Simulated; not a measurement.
# Li2HN: complex band structure

Aim: the decay constants that govern tunnelling through Li2HN.

Program: an electronic-structure code. Level of theory: PBE DFT, plane waves, PAW files, in the first sound run; inputs show where later runs differ. Results are calculated unless marked as measured.

Report form: the programs' logs are mostly left out.

### 1. Set-up

Symmetry: Imm2, No. 44, orthorhombic system. Conventional cell: a = 3.546 Å, b = 5.415 Å, c = 3.455 Å, α = 90.00°, β = 90.00°, γ = 90.00°. Nearest to Li lie 1 H at 1.82 Å and 3 N at 2.11 to 2.14 Å. Nearest to H lie 1 N at 1.03 Å and 2 Li at 1.82 Å. Nearest to N lie 1 H at 1.03 Å and 6 Li at 2.11 to 2.14 Å. Farther neighbours and most contacts between anions are not listed.

As a file:

```cif
data_structure
_symmetry_space_group_name_H-M 'Imm2'
_symmetry_Int_Tables_number 44
_cell_length_a 3.5464
_cell_length_b 5.4147
_cell_length_c 3.4551
_cell_angle_alpha 90.000
_cell_angle_beta 90.000
_cell_angle_gamma 90.000
_cell_volume 66.35
loop_
_atom_site_label
_atom_site_type_symbol
_atom_site_symmetry_multiplicity
_atom_site_Wyckoff_symbol
_atom_site_fract_x
_atom_site_fract_y
_atom_site_fract_z
_atom_site_occupancy
Li1 Li 4 d 0.50000 0.78388 0.02204 1
H1 H 2 a 0.00000 0.00000 0.23749 1
N1 N 2 a 0.00000 0.00000 0.93843 1
```

### 2. Band edges

The energy window and the wavevectors of the next steps follow from the band edges, so these are searched first, off the mesh as well.

input.yaml

```yaml
crystal:
  lattice:
    - [-1.773195, 2.707375, 1.727571]
    - [1.773195, -2.707375, 1.727571]
    - [1.773195, 2.707375, -1.727571]
  atoms:
    - { symbol: Li, position: [0.805913, 0.522038, 0.283875] }
    - { symbol: Li, position: [0.238163, 0.522038, 0.716125] }
    - { symbol: H, position: [0.237489, 0.237489, 0.0] }
    - { symbol: "N", position: [0.938435, 0.938435, 0.0] }
kpoints:
  mp_grid: { grid: [9, 9, 9] }
  band_path: { path: [VBM, CBM], npoints: 30 }
scf:
  occupations: { method: fixed }
hamiltonian:
  xc: pbe
output:
  eigenvalues: true
```

On the command line:

```
$ dft run input.yaml --threads 2 --pin off --max-ram 4096MiB --backend cpu --events-out ev --progress --plain --runs-dir out
```

The job ended after 5 s (2 threads of Intel Xeon Platinum 8488C (Sapphire Rapids), shared host; peak memory 0.38 GiB).

This step gave:

```yaml
free_energy: -810.9825 eV
fermi_energy: 2.868 eV
gap_on_the_k_mesh: 2.869 eV
gap_on_path: 2.801 eV, by band count; negative where bands overlap
direct_gap_on_path: 3.338 eV
edge_places_on_path: 0, 2.638 1/A along the path
```

Electronic bands along the path, in eV, zero at the Fermi level (highest filled level under fixed occupations); v1 is the highest filled band, c1 the lowest empty one:

| point | v3 | v2 | v1 | c1 | c2 |
| --- | --- | --- | --- | --- | --- |
| VBM | -3.50 | -0.12 | 0.00 | 3.34 | 7.56 |
| halfway | -5.03 | -1.91 | -1.19 | 4.97 | 6.77 |
| CBM | -3.69 | -2.03 | -1.27 | 2.80 | 8.49 |

The searched edges give 2.80 eV, under the 2.87 eV of the mesh, which misses an edge.

### 3. Complex bands

This step: PBE DFT, plane waves, PAW files; complex bands by layer matching along the plane's normal.

The same crystal is laid in a cell whose first two vectors span the (001) plane (indices of the standard conventional cell, whose axes can be ordered otherwise than in the bulk input). At fixed energy and wavevector in the plane the solver finds all kz, real and complex. A few wavevectors are listed, (0, 0) and (0.5, 0) in units of the plane's reciprocal vectors; the slowest state needn't be among them.

input.yaml

```yaml
crystal:
  lattice:
    - [3.54639, 0.0, 0.0]
    - [0.0, 5.41475, 0.0]
    - [1.773195, 2.707375, 1.727571]
  atoms:
    - { symbol: Li, position: [0.477962, 0.194087, 0.044076] }
    - { symbol: Li, position: [0.477962, 0.761837, 0.044076] }
    - { symbol: H, position: [0.762511, 0.762511, 0.474978] }
    - { symbol: "N", position: [0.061565, 0.061565, 0.87687] }
kpoints:
  mp_grid: { grid: [13, 13, 13] }
scf:
  occupations: { method: fixed }
hamiltonian:
  xc: pbe
output:
  eigenvalues: true
  transmission:
    leads: [[0, 0]]
    kpoints: [[0.0, 0.0], [0.5, 0.0]]
    e_range: [-1.0, 3.8]
    de: 0.1
```

Wall time 0.02 s (2 threads); peak memory 0.04 GiB.

The input was rejected at the start.

The program's message: “Error: lattice basis is severely non-reduced: shortest translation is 3.4551 Å, but the {-1,0,1}³ search on the as-given basis sees 3.5464 Å — symmetry detection works on the as-given basis, and so do …”

### 4. Decay over the two-dimensional zone

The listed points could miss the slowest state, so one energy near mid-gap is solved on a mesh of 26×22.

input.yaml: that of step 3 with these lines changed.

```diff
@@ -18,6 +18,2 @@
   eigenvalues: true
-  transmission:
-    leads: [[0, 0]]
-    kpoints: [[0.0, 0.0], [0.5, 0.0]]
-    e_range: [-1.0, 3.8]
-    de: 0.1
+  transmission: { leads: [[0, 0]], kmesh: [26, 22], e_range: [1.4, 1.41], de: 0.05 }
```

It took 0.02 s on 2 threads; peak memory 0.05 GiB.

The input was rejected at the start.

The program's message: “Error: lattice basis is severely non-reduced: shortest translation is 3.4551 Å, but the {-1,0,1}³ search on the as-given basis sees 3.5464 Å — symmetry detection works on the as-given basis, and so do …”

### 5. Complex bands

The same for the (010) plane, at (0, 0), (-0.1354, 0) and (0.5, 0), to see how the decay depends on direction.

input.yaml

```yaml
crystal:
  lattice:
    - [3.455142, 0.0, 0.0]
    - [0.0, 3.54639, 0.0]
    - [1.727571, 1.773195, 2.707375]
  atoms:
    - { symbol: Li, position: [0.194087, 0.716125, 0.56775] }
    - { symbol: Li, position: [0.761837, 0.283875, 0.43225] }
    - { symbol: H, position: [0.762511, 0.0, 0.0] }
    - { symbol: "N", position: [0.061565, 0.0, 0.0] }
kpoints:
  mp_grid: { grid: [8, 8, 8] }
scf:
  occupations: { method: fixed }
hamiltonian:
  xc: pbe
output:
  eigenvalues: true
  transmission:
    leads: [[0, 0]]
    kpoints: [[0.0, 0.0], [-0.1354, 0.0], [0.5, 0.0]]
    e_range: [-1.0, 3.8]
    de: 0.12
```

The job ended after 7.6 s (2 threads; peak memory 0.37 GiB; 9.4 s of CPU time).

Numbers from this step:

| Quantity | Value |
| --- | --- |
| free energy | -810.9824 eV |
| gap on the k-mesh | 2.804 eV |
| level to which the leads are filled | 1.402 eV from the Fermi level |
| decay constant at the filling level, zone centre | 0.2952 Å⁻¹ |
| decay constant at the filling level, slowest listed point | 0.2952 Å⁻¹ |

K parallel (0, 0); values up to 1.5 1/Å, a degenerate pair printed once or twice; energies at which all values exceed this have no row. Table of Im kz of the slowest decaying states by energy, zero at the highest filled level on the SCF mesh:

| energy (eV) | decay 1 (Å⁻¹) | decay 2 (Å⁻¹) | decay 3 (Å⁻¹) | decay 4 (Å⁻¹) |
| --- | --- | --- | --- | --- |
| -1.00 | 0.788 | 0.828 | 1.40 | - |
| -0.64 | 0.760 | 0.862 | 1.37 | - |
| -0.28 | 0.730 | 0.890 | 1.34 | - |
| -0.04 | 0.707 | 0.906 | 1.32 | - |
| 0.08 | 0.118 | 0.164 | 0.696 | 0.913 |
| 0.32 | 0.199 | 0.312 | 0.671 | 0.926 |
| 0.68 | 0.258 | 0.428 | 0.630 | 0.943 |
| 1.04 | 0.287 | 0.501 | 0.584 | 0.958 |
| 1.40 | 0.295 | 0.531 | 0.552 | 0.972 |
| 1.76 | 0.287 | 0.467 | 0.588 | 0.987 |
| 2.12 | 0.261 | 0.388 | 0.615 | 1.01 |
| 2.48 | 0.209 | 0.276 | 0.634 | 1.03 |
| 2.72 | 0.143 | 0.144 | 0.644 | 1.02 |
| 3.08 | 0.653 | 1.000 | 1.42 | - |
| 3.44 | 0.658 | 0.977 | 1.38 | - |
| 3.80 | 0.161 | 0.659 | 0.952 | 1.34 |

K parallel (-0.1354, 0); values up to 1.5 1/Å, a degenerate pair printed once or twice; energies at which all values exceed this have no row. Table of Im kz of the slowest decaying states by energy, zero at the highest filled level on the SCF mesh:

| energy (eV) | decay 1 (Å⁻¹) | decay 2 (Å⁻¹) | decay 3 (Å⁻¹) | decay 4 (Å⁻¹) |
| --- | --- | --- | --- | --- |
| -1.00 | 0.821 | 0.930 | 1.39 | - |
| -0.76 | 0.841 | 0.906 | 1.37 | - |
| -0.64 | 0.850 | 0.893 | 1.36 | - |
| -0.40 | 0.868 | 0.869 | 1.34 | - |
| -0.28 | 0.855 | 0.877 | 1.33 | - |
| -0.04 | 0.122 | 0.829 | 0.894 | 1.31 |
| 0.20 | 0.227 | 0.265 | 0.803 | 0.911 |
| 0.32 | 0.258 | 0.328 | 0.790 | 0.919 |
| 0.56 | 0.302 | 0.417 | 0.762 | 0.934 |
| 0.68 | 0.318 | 0.451 | 0.748 | 0.942 |
| 0.92 | 0.340 | 0.506 | 0.718 | 0.958 |
| 1.16 | 0.353 | 0.548 | 0.687 | 0.974 |
| 1.28 | 0.357 | 0.566 | 0.671 | 0.983 |
| 1.52 | 0.359 | 0.597 | 0.638 | 1.00 |
| 1.64 | 0.358 | 0.610 | 0.620 | 1.02 |
| 1.88 | 0.351 | 0.582 | 0.633 | 1.06 |
| 2.12 | 0.338 | 0.541 | 0.652 | 1.06 |
| 2.24 | 0.329 | 0.519 | 0.660 | 1.05 |
| 2.48 | 0.304 | 0.470 | 0.674 | 1.04 |
| 2.60 | 0.289 | 0.443 | 0.680 | 1.04 |
| 2.84 | 0.249 | 0.380 | 0.690 | 1.03 |
| 3.08 | 0.188 | 0.300 | 0.698 | 1.02 |
| 3.20 | 0.141 | 0.247 | 0.702 | 1.01 |
| 3.44 | 0.707 | 0.999 | 1.40 | 1.41 |
| 3.56 | 0.709 | 0.993 | 1.39 | 1.40 |
| 3.80 | 0.711 | 0.979 | 1.37 | 1.37 |

K parallel (0.5, 0); values up to 1.5 1/Å, a degenerate pair printed once or twice; energies at which all values exceed this have no row. Table of Im kz of the slowest decaying states by energy, zero at the highest filled level on the SCF mesh:

| energy (eV) | decay 1 (Å⁻¹) | decay 2 (Å⁻¹) | decay 3 (Å⁻¹) | decay 4 (Å⁻¹) |
| --- | --- | --- | --- | --- |
| -1.00 | 0.952 | 1.46 | - | - |
| -0.64 | 0.383 | 0.788 | 1.44 | - |
| -0.28 | 0.347 | 0.509 | 1.41 | - |
| -0.04 | 0.561 | 0.714 | 1.40 | - |
| 0.08 | 0.583 | 0.771 | 1.39 | - |
| 0.32 | 0.620 | 0.841 | 1.37 | - |
| 0.68 | 0.666 | 0.896 | 1.34 | - |
| 1.04 | 0.704 | 0.925 | 1.30 | - |
| 1.40 | 0.739 | 0.939 | 1.27 | - |
| 1.76 | 0.772 | 0.945 | 1.22 | - |
| 2.12 | 0.808 | 0.944 | 1.17 | - |
| 2.48 | 0.850 | 0.938 | 1.10 | - |
| 2.72 | 0.884 | 0.932 | 1.05 | - |
| 3.08 | 0.920 | 0.945 | 0.958 | 1.49 |
| 3.44 | 0.849 | 0.905 | 1.01 | 1.45 |
| 3.80 | 0.738 | 0.888 | 1.07 | 1.41 |

At the listed wavevectors the last open channel is at -0.04 eV and the next at +2.84 eV on the grid. At +1.40 eV, the grid energy nearest the filling level (the middle of the gap on the SCF mesh), the slowest state at the listed wavevectors decays with κ = 0.295 Å⁻¹, its amplitude falling by e over 3.4 Å. Through 1 nm of this crystal that state's transmission falls by exp(−2 × 0.295 Å⁻¹ × 10 Å) = 0.0027.

### 6. Decay over the two-dimensional zone

The listed points could miss the slowest state, so one energy near mid-gap is solved on a mesh of 16×16.

input.yaml: that of step 5 with these lines changed.

```diff
@@ -18,6 +18,2 @@
   eigenvalues: true
-  transmission:
-    leads: [[0, 0]]
-    kpoints: [[0.0, 0.0], [-0.1354, 0.0], [0.5, 0.0]]
-    e_range: [-1.0, 3.8]
-    de: 0.12
+  transmission: { leads: [[0, 0]], kmesh: [16, 16], e_range: [1.4, 1.41], de: 0.05 }
```

The job ended after 13 s (2 threads; peak memory 0.4 GiB; 16 s of CPU time).

This step gave:

* least decay constant on the mesh: 0.2952 Å⁻¹

Slowest decay constant (1/Å; 0 where a channel is open) over k1 and k2. At 1.4000 eV from the Fermi level.

Ten even steps from '0' (0.295) to '9' (0.840):
```
1124886555688421
2123775545577321
3223665444566322
5434654434456434
9655644333446556
9986543323345689
9998421000124899
8888421000124888
9998421000124899
9986543323345689
9655644333446556
5434654434456434
3223665444566322
2123775545577321
1124886555688421
1124996555699421
```
Columns: k1 (b1) from -0.5 to 0.438; rows upwards: k2 (b2) from -0.5 to 0.438.

The least value on the mesh is 0.295 Å⁻¹ at +1.40 eV. At that energy the listed points give about 0.295 Å⁻¹ by interpolation, so the mesh holds no clearly slower state.

### 7. Band edges under strain

This step: PBE DFT, plane waves, PAW files.

The edges again under strain -0.01, with the ions at fixed fractions.

input.yaml

```yaml
crystal:
  lattice:
    - [3.5109261, 0.0, 0.0]
    - [0.0, 5.3606025, 0.0]
    - [1.75546305, 2.68030125, 1.71029529]
  atoms:
    - { symbol: Li, position: [0.477962, 0.194087, 0.044076] }
    - { symbol: Li, position: [0.477962, 0.761837, 0.044076] }
    - { symbol: H, position: [0.762511, 0.762511, 0.474978] }
    - { symbol: "N", position: [0.061565, 0.061565, 0.87687] }
kpoints:
  mp_grid: { grid: [13, 13, 13] }
  band_path: { path: [VBM, CBM], npoints: 30 }
scf:
  occupations: { method: fixed }
hamiltonian:
  xc: pbe
output:
  eigenvalues: true
```

It took 0.02 s on 2 threads; peak memory 0.04 GiB.

The program refused the input before any cycle.

The program's message: “Error: lattice basis is severely non-reduced: shortest translation is 3.4206 Å, but the {-1,0,1}³ search on the as-given basis sees 3.5109 Å — symmetry detection works on the as-given basis, and so do …”

### 8. Band edges under strain

The edges again under strain +0.01, with the ions at fixed fractions.

input.yaml: that of step 7 with these lines changed.

```diff
@@ -2,5 +2,5 @@
   lattice:
-    - [3.5109261, 0.0, 0.0]
-    - [0.0, 5.3606025, 0.0]
-    - [1.75546305, 2.68030125, 1.71029529]
+    - [3.5818539, 0.0, 0.0]
+    - [0.0, 5.4688975, 0.0]
+    - [1.79092695, 2.73444875, 1.74484671]
   atoms:
```

Elapsed: 0.06 s, on 2 threads; peak memory 0.05 GiB.

The program refused the input before any cycle.

The program's message: “Error: lattice basis is severely non-reduced: shortest translation is 3.4897 Å, but the {-1,0,1}³ search on the as-given basis sees 3.5819 Å — symmetry detection works on the as-given basis, and so do …”

### 9. Summary of results

```
band gap                                         : 2.80 eV
least decay constant at mid-gap, normal to (010) : 0.295 Å⁻¹
least decay constant on a mesh, normal to (010)  : 0.295 Å⁻¹
```

**Reading.** With PBE, the slowest decay at the wavevectors tried is κ = 0.295 Å⁻¹, normal to (010). Through such a film the transmission near mid-gap falls as exp(−2κd), a factor of ten every 3.9 Å. A free electron under a barrier of half the gap would need a mass of 0.24 mₑ to decay at this rate. A semilocal functional narrows gaps, so real decay constants are likely larger.

[Logs are printed without paths, hosts, clocks, repeated set-up lines and the standing remarks that a program may print on its own settings, such as how far it seeks lower states.]

[Hosts, paths, dates, database ids (printed as entryN), source tags and the programs' standing remarks are cut or masked in the printed files.]
